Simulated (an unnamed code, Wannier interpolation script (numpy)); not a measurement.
# Strain and the Hall conductivities of InTe, part 2 of 2

How sensitive is the Hall response of InTe to the lattice?

unnamed code; LDA, plane waves, spinors with spin–orbit coupling; Wannier interpolation.

So far, spin Hall conductivity: step 4 (interpolation on dense meshes) 67; step 7 (sums over the zone) 70.

**8. Self-consistent run, the unnamed code**

Level of this step: LDA plane-wave DFT on spinors with spin-orbit coupling, PAW potentials (unnamed code).

The cell is changed (volume strain +0.060, counted from the unstrained cell), and the chain is run anew.

The cell differs from the one that the last finished run ended in (a 4.316 → 4.441 Å, b 4.316 → 4.441 Å, α 59.0 → 60.0°, β 59.0 → 60.0°, γ 62.0 → 60.0°; other edges change by under 0.2 %).

input.yaml reads:

```yaml
crystal:
  lattice:
    - [0.0, 3.14040749, 3.14040749]
    - [3.14040749, 0.0, 3.14040749]
    - [3.14040749, 3.14040749, 0.0]
  atoms:
    - { symbol: In, position: [0.0, 0.0, 0.0] }
    - { symbol: Te, position: [0.5, 0.5, 0.5] }
kpoints:
  mp_grid: { grid: [6, 6, 6] }
  band_path:
    path:
      - [0.0, 0.0, 0.0]
      - [0.5, 0.0, 0.5]
      - [0.625, 0.25, 0.625]
      - [0.375, 0.375, 0.75]
      - [0.0, 0.0, 0.0]
      - [0.5, 0.5, 0.5]
    npoints: 15
scf:
  occupations: { method: fermi_dirac, width: 0.05 }
  n_extra_bands: 9
  max_iter: 120
hamiltonian:
  xc: lda
magnetization:
  noncollinear: true
  spin_orbit: true
output:
  write_bands: true
  eigenvalues: true
checkpoint:
  write: ck
```

Started as:

```sh
$ dft run input.yaml --threads 4 --pin off --max-ram 9216MiB --backend cpu --events-out ev --progress --plain --runs-dir out
```

Numbers of over 12 decimals in the logs are rounded to 6 here.

Log:

```text
[...]
Crystal: 2 atoms, lattice volume = 61.942 Å³
Basis set: ecut = 420 eV, 1243 PW (Γ)
Bands: 38, of which v1, the nominal top of the filled ones, is band 29 counted from 1 (28 counted from 0)
Symmetry: 48 space group operations + 48 with time reversal
[...]
k-points: 16 of 216
Projection manifold: j_resolved (fully-relativistic pseudo-atomic orbitals)
[...]
k-point 0: bands = [... 25 lower, 6.5625, 7.4728, 7.4728, 7.4728, 7.4728, 13.2684, 13.2684, 14.0109, ... 5 higher]
  k-point 1: bands = [... 25 lower, 6.8527, 7.5024, 7.5024, 8.5338, 8.5338, 12.1694, 12.1694, 12.6537, ... 5 higher]
  k-point 2: bands = [... 25 lower, 6.9938, 7.6077, 7.6077, 9.4514, 9.4514, 10.9153, 10.9153, 11.2592, ... 5 higher]
  k-point 15: bands = [... 25 lower, 4.1614, 5.0675, 5.0675, 7.9092, 7.9092, 12.3023, 12.3023, 12.8502, ... 5 higher]
[key lines of the parts left out:]
SCF converged after 7 iterations
Magnetization: |M| = 0.0000 μB,  M = (+0.0000, +0.0000, +0.0000) μB
Free energy (F): -12289.289581 eV
Fermi energy:    8.469303 eV
```

Run time: 5.8 s. Hardware: 4 threads of AMD EPYC 9R14 (Zen 4), shared host; peak memory 0.63 GiB.

This step gave:

| Property | Result |
| --- | --- |
| Fermi energy | 8.469 eV |

The run, held to time reversal, converged; its Fermi energy lies at 8.47 eV on this program's zero.

**9. Wannier functions**

The Wannier step is made anew for this run.

Trial orbitals: In 5s, In 5p, Te 5s and Te 5p (16 spinor functions). The windows are counted from the Fermi energy of the run before: outer to 12.0 eV above it, frozen to 2.0 eV.

input.yaml, the sections that differ from step 8:

```yaml
kpoints:
  mp_grid: { grid: [6, 6, 6] }
checkpoint:
  read: ck
output:
  wannier:
    kmesh: [4, 4, 4]
    projections:
      - { species: In, l: s, shell: 5 }
      - { species: In, l: p, shell: 5 }
      - { species: Te, l: s, shell: 5 }
      - { species: Te, l: p, shell: 5 }
    seedname: w
    disentanglement:
      window: [-3.73, 20.51]
      frozen_window: [-3.73, 10.48]
      conv_tol: 1.0e-07
      mix: 1.0
    minimise: true
    conv_tol: 1.0e-05
    max_iter: 1500
    write_tb: true
# crystal, scf, hamiltonian, magnetization: as in step 8
```

Log:

```text
[...]
Crystal: 2 atoms, lattice volume = 61.942 Å³
Basis set: ecut = 420 eV, 1243 PW (Γ)
Bands: 38, of which v1, the nominal top of the filled ones, is band 29 counted from 1 (28 counted from 0)
Symmetry: 48 space group operations + 48 with time reversal
[...]
k-points: 16 of 216
Projection manifold: j_resolved (fully-relativistic pseudo-atomic orbitals)
[...]
k-point 15: bands = [... 25 lower, 4.1614, 5.0675, 5.0675, 7.9092, 7.9092, 12.3024, 12.3024, 12.8502, ... 5 higher]
[...]
WARN: <dir> 334 periodic images of 298 elements of H(R) lie 4.88e-4 to 1.95e-3 Å beyond their element's nearest image, near the 9.77e-4 Å window within which an element is shared among its images; whether they share it moves the interpolated H(k) by 4.7e-2 eV (Frobenius norm, root mean square over the Brillouin zone); at the model's own mesh points H(k) does not change
[key lines of the parts left out:]
SCF converged after 3 iterations
Magnetization: |M| = 0.0000 μB,  M = (+0.0000, +0.0000, +0.0000) μB
Free energy (F): -12289.289581 eV
Fermi energy:    8.469329 eV
```

The job ended after 9.7 s (4 threads; peak memory 0.67 GiB).

Read from the output:

```
gauge-invariant spread      : 25.43 Å²
total spread                : 31.70 Å²
line searches of the spread : 73
subspace iterations         : 16
```

The run warns that some states missed the solver's threshold; the test on the path below shows whether that reached the model.

**10. Sums over the zone**

The script again builds its own model from the overlaps and sums it.

berry.in reads:

```
seed = w
model = projections
fermi_energy = 8.46930
temperature = 300
threads = 4
electrons = 9
meshes = 28 28 28  56 56 56  88 88 88
reduce_mesh = true
outer_window = -3.73 18.11
frozen_window = -3.73 10.73
subspace_iterations = 15
spread_steps = 150
start = atomic
broadening = 0.1
bands_file = bands.tsv
path = 0 0 0  0.5 0 0.5  0.625 0.25 0.625  0.375 0.375 0.75  0 0 0  0.5 0.5 0.5
check_window = 1.5
```

Started as:

```sh
$ python berry.py berry.in
```

Log:

```text
Wannier interpolation of Berry-phase quantities

 bands 50, functions 16, k-points 64 (4 4 4), neighbours 8
 states in the outer window: 18 to 28; frozen: 10 to 14
 subspace: Omega_I = 27.6156 A^2 after 10 iterations; least singular value of the projections 4.70e-01; spread descent 14 steps; share on the trial orbitals 0.9987
 total spread 39.4728 A^2
   n      centre (A)                     spread (A^2)
   1    0.0000    0.0000    0.0000     1.8363
   2    0.0000    0.0000    0.0000     1.8363
   3    0.0000    0.0000    0.0000     3.2383
   4    0.0000    0.0000    0.0000     3.2383
   5    0.0000    0.0000    0.0000     3.2383
   6    0.0000    0.0000    0.0000     3.2383
[...]
sums are averaged over 96 operations of the point group (48 with time reversal)
 Fermi level of the model for 9 electrons at 300 K: 8.6141 eV (+145 meV from the typed one)

 bands on the path within 1.5 eV of the Fermi level: miss against the run's own, r.m.s. 15.4 meV, largest 56 meV (346 levels)
 model ready after 2 s

 anomalous Hall conductivity at the Fermi level (S/cm)
   mesh            T = 0: yz          zx          xy    |  T: yz          zx          xy       seconds   points summed
   28   28   28          0.0         0.0         0.0  |         0.0         0.0         0.0       2.8     21952
   56   56   56          0.0         0.0         0.0  |         0.0         0.0         0.0       1.0      6656
   88   88   88          0.0         0.0         0.0  |         0.0         0.0         0.0       2.7     20992
 mesh 28 28 28: spin Hall z:xy x:yz y:zx      71.6      71.6      71.6; orbital    -602.3    -602.3    -602.3; Nernst   0.000   0.000   0.000
 mesh 56 56 56: spin Hall z:xy x:yz y:zx      71.6      71.6      71.6; orbital    -601.9    -601.9    -601.9; Nernst   0.000   0.000   0.000
 mesh 88 88 88: spin Hall z:xy x:yz y:zx      71.6      71.6      71.6; orbital    -601.3    -601.3    -601.3; Nernst   0.000   0.000   0.000
 largest part removed by the averaging on the shifted mesh 28 28 28 (noise of model and mesh): ahc 0, shc 0, ohc 1

 at the Fermi level, T = 300 K: states below 9.001, density of states 0.989 /eV a cell
[...]
plasma energies xx yy zz (eV):    6.361    6.361    6.361
[...]
spin Hall conductivity ((hbar/e) S/cm); rows current, columns field
   x         0.0        0.0        0.0
             0.0        0.0       71.6
             0.0      -71.6        0.0
   y         0.0        0.0      -71.6
             0.0        0.0        0.0
            71.6        0.0        0.0
   z         0.0       71.6        0.0
           -71.6        0.0        0.0
             0.0        0.0        0.0
 orbital (atom-centred) Hall conductivity ((hbar/e) S/cm); rows current, columns field
   x         0.0        0.0        0.0
             0.0        0.0     -601.3
             0.0      601.3        0.0
   y         0.0        0.0      601.3
             0.0        0.0        0.0
          -601.3        0.0        0.0
   z         0.0     -601.3        0.0
           601.3        0.0        0.0
             0.0        0.0        0.0
[...]
done after 8 s
```

It took 8.6 s on 4 threads; peak memory 0.15 GiB.

Counting electrons on the dense mesh moves the Fermi energy by +145 meV from the typed one; the mesh and smearing of the self-consistent run and the miss of the model all enter. All sums of the script use the moved value.

The model follows the run's bands within 1.5 eV of the Fermi energy to 15 meV r.m.s. and 56 meV at worst, inside the 50 and 400 meV that were set as limits.

On the meshes from coarse to fine the spin Hall component z:xy at 300 K reads 72, 72 and 72 (hbar/e) S/cm. The last step changes it by under 1 %, so at the Fermi energy the sum has settled for this model.

**11. The runs together**

```
                 run  spin Hall conductivity ((hbar/e) S/cm)  miss along the path near the Fermi energy, r.m.s. (eV)  core-minutes
          unstrained                                      67                                                  0.0159           1.5
 axial strain -0.040                                      70                                                  0.0275           2.2
volume strain +0.060                                      72                                                  0.0154           1.6
```

The runs together, line z:xy. Table of spin Hall conductivity, z:xy by shift of the Fermi energy, zero at the neutral filling; values in (hbar/e) S/cm:

```
shift of the Fermi energy (eV)  unstrained  axial strain -0.040  volume strain +0.060
                         -1.50         338                  335                   447
                         -1.40         264                  277                   385
                         -1.35         215                  250                   352
                         -1.25        94.9                  203                   276
                         -1.20        76.3                  178                   222
                         -1.10        70.7                  144                   100
                         -1.00        71.6                  125                  78.7
                         -0.95        72.2                  117                  78.5
                         -0.85        72.8                  105                  80.1
                         -0.75        72.6                 95.8                    81
                         -0.70        72.3                 92.1                  80.9
                         -0.60        71.4                   86                  80.1
                         -0.55        70.9                 83.4                  79.5
                         -0.45        69.8                 78.8                    78
                         -0.35        68.6                 75.2                  76.3
                         -0.30        68.1                 73.6                  75.5
                         -0.20        67.1                 71.2                  73.8
                         -0.10        66.5                 69.8                  72.4
                         -0.05        66.5                 69.7                  71.9
                          0.00        66.6                 70.4                  71.6
                          0.05        67.1                 72.2                  71.5
                          0.10          68                 74.8                  71.9
                          0.20          72                 78.4                  75.3
                          0.30        80.8                 81.5                  80.6
                          0.35          85                 83.3                  82.8
                          0.45        93.3                 88.1                  88.1
                          0.55         104                 95.3                  95.2
                          0.60         111                  100                  99.2
                          0.70         126                  112                   109
                          0.75         136                  120                   115
                          0.85         159                  141                   128
                          0.95         193                  179                   145
                          1.00         218                  215                   156
                          1.10         300                  351                   188
                          1.20         458                  445                   269
                          1.25         528                  458                   304
                          1.35         566                  421                   310
                          1.40         557                  392                   292
                          1.50         440                  371                   209
```

The three components z:xy, x:yz and y:zx, in (ħ/e) S/cm:

```
                 run  z:xy  x:yz  y:zx
          unstrained    67    67    67
 axial strain -0.040    70    66    63
volume strain +0.060    72    72    72
```

**12. What came out**

```json
{
  "spin Hall conductivity z:xy, unstrained": "67 (hbar/e) S/cm",
  "spin Hall conductivity z:xy, axial strain -0.040": "70 (hbar/e) S/cm",
  "spin Hall conductivity z:xy, volume strain +0.060": "72 (hbar/e) S/cm"
}
```

What this shows: The component that moves most, y:zx, spans 63 to 72 (ħ/e) S/cm over the 3 runs whose values stand, and z:xy spans 67 to 72. Atoms moved with the cell and were not relaxed. Some of the Wannier steps also ran the program's own minimisation, which adds to their cost and isn't used in the sums. Axial strain changes the main axis by the stated share at fixed volume. Only the intrinsic part is computed; wherever there are carriers, scattering adds side-jump and skew parts of either sign.

[Logs and program files are shortened in this print: banners, set-up blocks, solver, clock and traceback lines can be left out without a mark of their own.]

[Logs are printed without paths, hosts, clocks, repeated set-up lines and the standing remarks that a program may print on its own settings, such as how far it seeks lower states.]

[Hosts, paths, dates, database ids (printed as entryN), source tags and the programs' standing remarks are cut or masked in the printed files.]

[Where a cell is said to come from a database of computed structures, the database is the Materials Project.]

[Lattice constants of own cells that a recipe calls measured were typed without a cited source.]
